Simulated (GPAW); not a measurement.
# Bands by layer and vacuum level of monolayer PtTeSe

How far below the vacuum do the levels of monolayer PtTeSe lie, and where along the normal do they sit? Spin–orbit coupling is left out of the bands unless a step names it.

Calculated with GPAW 26.7.0; DFT, LDA, PAW datasets of GPAW, plane waves, scalar-relativistic.

**1. Starting point**

The structure is trigonal, space group P3m1 (No. 156). The conventional cell has a = 3.908 Å, b = 3.908 Å, c = 5.342 Å, α = 90.00°, β = 90.00°, γ = 120.00°. Pt has 3 Se at 2.59 Å and 3 Te at 2.65 Å nearest. Nearest to Te lie 3 Pt at 2.65 Å. Nearest to Se lie 3 Pt at 2.59 Å. Farther neighbours and most contacts between anions are not listed.

Coordinates:

```cif
data_structure
_symmetry_space_group_name_H-M 'P3m1'
_symmetry_Int_Tables_number 156
_cell_length_a 3.9077
_cell_length_b 3.9077
_cell_length_c 5.3424
_cell_angle_alpha 90.000
_cell_angle_beta 90.000
_cell_angle_gamma 120.000
_cell_volume 70.65
loop_
_atom_site_label
_atom_site_type_symbol
_atom_site_symmetry_multiplicity
_atom_site_Wyckoff_symbol
_atom_site_fract_x
_atom_site_fract_y
_atom_site_fract_z
_atom_site_occupancy
Pt1 Pt 1 b 0.33333 0.66667 0.99249 1
Te1 Te 1 a 0.00000 0.00000 0.25261 1
Se1 Se 1 c 0.66667 0.33333 0.75490 1
```

**2. The crystal that the slab is cut from**

The crystal itself, as given and without relaxation, is the reference for what the surface changes.

File run.py:

```python
import json
import numpy as np
from ase import Atoms
from ase.parallel import paropen
from gpaw import GPAW, PW, FermiDirac, Mixer, MixerDif, setup_paths

atoms = Atoms(['Pt', 'Te', 'Se'],
              cell=[[3.907667, 0.0, 0.0], [-1.953834, 3.384139, 0.0], [0.0, 0.0, 5.342414]],
              scaled_positions=[[0.333333, 0.666667, 0.992486], [0.0, 0.0, 0.252615], [0.666667, 0.333333, 0.754899]],
              pbc=(True, True, True))
params = dict(mode=PW(420),
              xc='LDA',
              kpts={'size': (12, 12, 8), 'gamma': True},
              occupations=FermiDirac(0.05),
              nbands=-12,
              maxiter=200,
              txt='gs.txt')
atoms.calc = calc = GPAW(**params)
atoms.get_potential_energy()
ef = calc.get_fermi_level()
nk, ns = len(calc.get_ibz_k_points()), calc.get_number_of_spins()
out = dict(free=atoms.get_potential_energy(force_consistent=True), ef=ef, nel=calc.get_number_of_electrons(), cell=atoms.cell[:], frac=atoms.get_scaled_positions(wrap=False),
           eig=[[calc.get_eigenvalues(k, s) for k in range(nk)] for s in range(ns)], forces=atoms.get_forces(apply_constraint=False))
out['site_potential'] = calc.get_atomic_electrostatic_potentials()
dense = calc.fixed_density(kpts={'size': (12, 12, 10), 'gamma': True}, txt='dos.txt')
out['eig_dense'] = [[dense.get_eigenvalues(k, s) for k in range(len(dense.get_ibz_k_points()))] for s in range(ns)]
dos = dense.dos(shift_fermi_level=False)
e = ef + np.arange(-30, 12, 0.05)
out['e'], out['dos'] = e - ef, dos.raw_dos(e, width=0.1)
with paropen('out.json', 'w') as f:
    json.dump(out, f, default=lambda a: a.tolist())
```

Run with:

```
> OMP_NUM_THREADS=1 mpirun -n 4 gpaw python run.py > run.log
```

Numbers of over 12 decimals in the logs are rounded to 6 here.

The program printed:

```text
__  _  _
 | _ |_)|_||  |
 |__||  | ||/\| - 26.7.0

units:  Angstrom and eV
cores:  4
OpenMP: True

Versions:

Paths:

Git-hashes:

OMP_NUM_THREADS: 1

Environment variables:
  GPAW_CPUPY:          False
  GPAW_DEBUG:          False
  GPAW_MPI_BACKEND:    cgpaw
  GPAW_MPI_OPTIONS:    None
  GPAW_NO_C_EXTENSION: False
  GPAW_NO_GPU_MPI:     False
  GPAW_TRACE:          False
  GPAW_USE_GPUS:       False

Input parameters:
  mode=PW(ecut=420.0),
  kpts=MonkhorstPack(size=(12, 12, 8), gamma=True),
  maxiter=200,
  nbands=-12,
  occupations=Occupations(name='fermi-dirac', width=0.05, fixmagmom=False),
  xc=XC(name='LDA')

Diagonalizing LCAO Hamiltonian
Converting LCAO to pw mode

         Pt

             Se

       Te

Atoms  # Å, Bohr magnetons
|   | symbol |         x |        y |        z |    initial magnetic moments |
|---|--------|-----------|----------|----------|-----------------------------|
| 0 |     Pt | -0.000002 | 2.256094 | 5.302271 | ( 0.0000,  0.0000,  0.0000) |
| 1 |     Te |  0.000000 | 0.000000 | 1.349574 | ( 0.0000,  0.0000,  0.0000) |
| 2 |     Se |  1.953835 | 1.128045 | 4.032983 | ( 0.0000,  0.0000,  0.0000) |

Unit cell  # Å
| periodic |         x |        y |        z |  lengths |     angles |
|----------|-----------|----------|----------|----------|------------|
|      yes |  3.907667 | 0.000000 | 0.000000 | 3.907667 |  90.000000 |
|      yes | -1.953834 | 3.384139 | 0.000000 | 3.907667 |  90.000000 |
|      yes |  0.000000 | 0.000000 | 5.342414 | 5.342414 | 120.000006 |

Number of symmetries: 1
Symmetry operations  # r_c * U_cc + t_c -> r_c
|   | kind |            matrix            |
|---|------|------------------------------|
| 0 |  E   |  1, 0, 0,  0, 1, 0,  0, 0, 1 |

BZ-sampling:
  Number of BZ points: 1152
  Number of IBZ points: 580

  Monkhorst-Pack size: [12, 12, 8]
  Monkhorst-Pack shift: [0.041667, 0.041667, 0.0625]

K-points  # in reciprocal-cell coordinates
|     |                                coordinates |     weight |
|-----|--------------------------------------------|------------|
|   0 | ( -0.00000000,  -0.00000000,   0.00000000) | 0.00086806 |
|   1 | ( -0.00000000,  -0.00000000,   0.12500000) | 0.00173611 |
|   2 | ( -0.00000000,  -0.00000000,   0.25000000) | 0.00173611 |
|   3 | ( -0.00000000,  -0.00000000,   0.37500000) | 0.00173611 |
|   4 | ( -0.00000000,  -0.00000000,   0.50000000) | 0.00086806 |
|   5 | ( -0.00000000,   0.08333333,  -0.37500000) | 0.00173611 |
|   6 | ( -0.00000000,   0.08333333,  -0.25000000) | 0.00173611 |
|   7 | ( -0.00000000,   0.08333333,  -0.12500000) | 0.00173611 |
|   8 | ( -0.00000000,   0.08333333,   0.00000000) | 0.00173611 |
|   9 | ( -0.00000000,   0.08333333,   0.12500000) | 0.00173611 |
| ... |                                            |            |
| 579 | (  0.50000000,   0.50000000,   0.50000000) | 0.00086806 |

Plane wave coefficients: 1416
Cutoff: 420.0 eV

Spin-components: 1 (collinear spins)
Bands:           26
Projectors:      16
Spin-degeneracy: 2
Datatype:        complex128

  Storage: CPU
  Wave functions: 337_068_160 bytes (84_267_040 per core)
  Projectors: 362_996_480 bytes (90_749_120 per core)

Parallelization:
  kpt:    4
  domain: 1
  band:   1

Density:
  Valence electrons: 28.0
  Components: 1
  Grid points: [20 20 27]
  Charge: 0.0  # |e|

Potential:
  Grid points: [20 20 27]

species:
  Pt:
    name:    Platinum
    Z:       78.0
    valence: 16
    core:    62
    charge:  0.0  # [|e|]
    file:    Pt.LDA.gz
    compensation charges:
      type: gauss
      rc: 0.41  # [Å]
      lmax: 2
    cutoffs:
      filter: 2.26  # [Å]
      core: 2.26  # [Å]
    projectors
    | kind |    occ | energy [eV] | rcut [Å] |
    |------|--------|-------------|----------|
    |   6s |  1.000 |      -5.930 |    1.307 |
    |   5p |  6.000 |     -56.318 |    1.371 |
    |   6p |  0.000 |      -0.962 |    1.371 |
    |   5d |  9.000 |      -6.387 |    1.307 |
    |    s |        |      21.281 |    1.307 |
    |    d |        |      20.825 |    1.307 |

    Using partial waves for Pt as LCAO basis

  Te:
    name:    Tellurium
    Z:       52.0
    valence: 6
    core:    46
    charge:  0.0  # [|e|]
    file:    Te.LDA.gz
    compensation charges:
      type: gauss
      rc: 0.36  # [Å]
      lmax: 2
    cutoffs:
      filter: 2.09  # [Å]
      core: 3.17  # [Å]
    projectors
    | kind |    occ | energy [eV] | rcut [Å] |
    |------|--------|-------------|----------|
    |   5s |  2.000 |     -15.337 |    1.180 |
    |   5p |  4.000 |      -6.113 |    1.196 |
    |    s |        |      11.875 |    1.180 |
    |    p |        |      21.098 |    1.196 |
    |    d |        |       0.000 |    1.238 |

    Using partial waves for Te as LCAO basis

  Se:
    name:    Selenium
    Z:       34.0
    valence: 6
    core:    28
    charge:  0.0  # [|e|]
    file:    Se.LDA.gz
    compensation charges:
      type: gauss
      rc: 0.27  # [Å]
      lmax: 2
    cutoffs:
      filter: 1.77  # [Å]
      core: 2.67  # [Å]
    projectors
    | kind |    occ | energy [eV] | rcut [Å] |
    |------|--------|-------------|----------|
    |   4s |  2.000 |     -17.472 |    0.847 |
    |   4p |  4.000 |      -6.656 |    1.005 |
    |    s |        |       9.739 |    0.847 |
    |    p |        |      20.555 |    1.005 |
    |    d |        |       0.000 |    0.847 |

    Using partial waves for Se as LCAO basis

Reference energy: -750751.418653  # eV

eigensolver:
  PPCG
  Converge bands: occupied
  niter=2

density mixing:
  MSR1-Mixer
  Pratt-step length: 0.05
  Maximum mixing coefficient: 0.75
  Old densities: 10
  SVD Regularization: 0.005
  Good broyden scale: 1.0
  Trust region scale: 1.0
  Backstep threshold: 4.0
  History deletion threshold: 6.0
  Fourier metric: weight=20.0, sigma=0.015

occupation numbers:
  Fermi-Dirac:
    width: 0.0500  # eV

poisson solver:
  ecut: 3360.0  # eV

xc functional:
  name: None

Initialization done in: 2.134 s

convergence criteria:
- Maximum [total energy] change in last 3 cyles: 0.0005 eV / valence electron
- Maximum integral of absolute [dens]ity change: 0.0001 electrons / valence electron
- Maximum integral of absolute [eigenst]ate change: 4e-08 eV^2 / valence electron
maximum number of iterations: 200

SCF iterations
|iter     |     time |      energy | eigst |  dens |
|---------|----------|-------------|-------|-------|
|iter:   1|       0s |  -17.834263 | +0.12 |       |
|iter:   2|       3s |  -17.584949 | -1.96 | -1.12 |
|iter:   3|       6s |  -17.117534 | -2.07 | -1.19 |
|iter:   4|       9s |  -17.062966 | -3.17 | -1.56 |
|iter:   5|      12s |  -17.049289 | -3.71 | -1.92 |
|iter:   6|      15s |  -17.048256 | -4.38 | -2.48 |
|iter:   7|      17s |  -17.047992c| -5.08 | -2.81 |
|iter:   8|      20s |  -17.047983c| -5.84 | -3.30 |
|iter:   9|      23s |  -17.047985c| -6.99 | -3.94 |
|iter:  10|      24s |  -17.047985c| -7.70c| -4.72c|

Converged in 10 steps
SCF loop duration: 27.011 s (2.701 s/step)
Energy contributions relative to reference atoms: (reference = -750751.418653)

Energy contributions:
  Kinetic:          -1.809273
  Coulomb:          -0.547629
  Zero:             -0.562798
  External:          0.000000
  Xc:              -14.124022
  Entropy:          -0.008525
  Spinorbit:         0.000000
  ----------------------------
  Free energy:     -17.052248
  Extrapolated:    -17.047985

dipole moment: (-8.533736, -14.427494, 17.231978)  # |e|*Ang

Fermi level: 7.420
Eigenvalues  # (at kpt = [-0.000, -0.000, 0.000])
| band index |      eig [eV] | occ [0-2] |
|------------|---------------|-----------|
|          0 |       -46.062 |     2.000 |
|        ... |               |           |
|          5 |         0.876 |     2.000 |
|          6 |         1.684 |     2.000 |
|          7 |         1.684 |     2.000 |
|          8 |         3.762 |     2.000 |
|          9 |         3.763 |     2.000 |
|         10 |         4.932 |     2.000 |
|         11 |         6.736 |     2.000 |
|         12 |         6.736 |     2.000 |
|         13 |         8.166 |     0.000 |
|         14 |         8.893 |     0.000 |
|         15 |         8.893 |     0.000 |
|         16 |        10.470 |     0.000 |
|         17 |        11.763 |     0.000 |
|         18 |        14.084 |     0.000 |
|         19 |        14.084 |     0.000 |
|         20 |        17.248 |     0.000 |
|        ... |               |           |
|         25 |        18.850 |     0.000 |

No gap
No difference between direct/indirect transitions

Forces  # eV/Ang
|        x |        y |        z |
|----------|----------|----------|
|  0.00003 | -0.00006 |  0.02446 |  # Pt   0
| -0.00001 |  0.00014 | -0.27236 |  # Te   1
| -0.00002 | -0.00008 |  0.24779 |  # Se   2

Force computation time: 0.170  # s

timing:  # [seconds]
  Total:  51.123  # ━━━━━━━━━━━━━━━━━━━━━━━━━━━━━━━━━━━━━━━━━━━━━━━━━━━━━━━━━
  Init:    1.909  # ━━
  SCF:    27.011  # ━━━━━━━━━━━━━━━━━━━━━━━━━━━━━━
  Forces:  0.170  #

Max RSS: 516.492  # MiB
```

Elapsed: 52 s, on 4 MPI ranks of AMD EPYC 9R45, shared host.

This step gave:

- free energy: -17.05 eV
- Fermi energy: 7.420 eV
- DOS at the Fermi level: 0.996 states/eV/cell

The DOS has structure finer than the step of the table below, so its rows give means over 0.5 eV, whole bins alone (the curve runs from -15.7 to 7.9 eV). Peaks (eV: height): -13.40: 3.88, -11.80: 5.41, -5.50: 5.02, -4.10: 5.21, -3.20: 6.94, 1.50: 2.98, 6.90: 2.74.

The DOS by E, zero at the Fermi level; means over each step:

E (eV), DOS (states/eV/cell) and a bar:
```
    -15.0       0.00 
    -14.5       0.26 ##
    -14.0       1.01 #######
    -13.5       2.44 ################
    -13.0       0.29 ##
    -12.5       0.41 ###
    -12.0       2.93 ###################
    -11.5       0.66 ####
    -11.0       0.00 
    -10.5       0.00 
    -10.0       0.00 
     -9.5       0.00 
     -9.0       0.00 
     -8.5       0.00 
     -8.0       0.00 
     -7.5       0.00 
     -7.0       0.29 ##
     -6.5       1.59 ##########
     -6.0       2.57 #################
     -5.5       4.60 ##############################
     -5.0       3.04 ####################
     -4.5       2.79 ##################
     -4.0       4.18 ###########################
     -3.5       2.65 #################
     -3.0       3.93 ##########################
     -2.5       2.70 ##################
     -2.0       2.60 #################
     -1.5       2.35 ###############
     -1.0       1.58 ##########
     -0.5       0.71 #####
      0.0       1.05 #######
      0.5       1.54 ##########
      1.0       1.97 #############
      1.5       2.68 ##################
      2.0       1.14 #######
      2.5       0.03 
      3.0       0.02 
      3.5       0.61 ####
      4.0       1.65 ###########
      4.5       1.37 #########
      5.0       1.21 ########
      5.5       1.31 #########
      6.0       1.38 #########
      6.5       1.60 ##########
      7.0       2.34 ###############
      7.5       2.30 ###############
```

[end of part 1 of 5]

[Logs are printed without paths, hosts, clocks, repeated set-up lines and the standing remarks that a program may print on its own settings, such as how far it seeks lower states.]

[Hosts, paths, dates, database ids (printed as entryN), source tags and the programs' standing remarks are cut or masked in the printed files.]

[Maps of the electrostatic potential energy from the unnamed code leave out the sawtooth potential of an applied field or a dipole correction, so their vacuum need not be flat; work functions include it.]
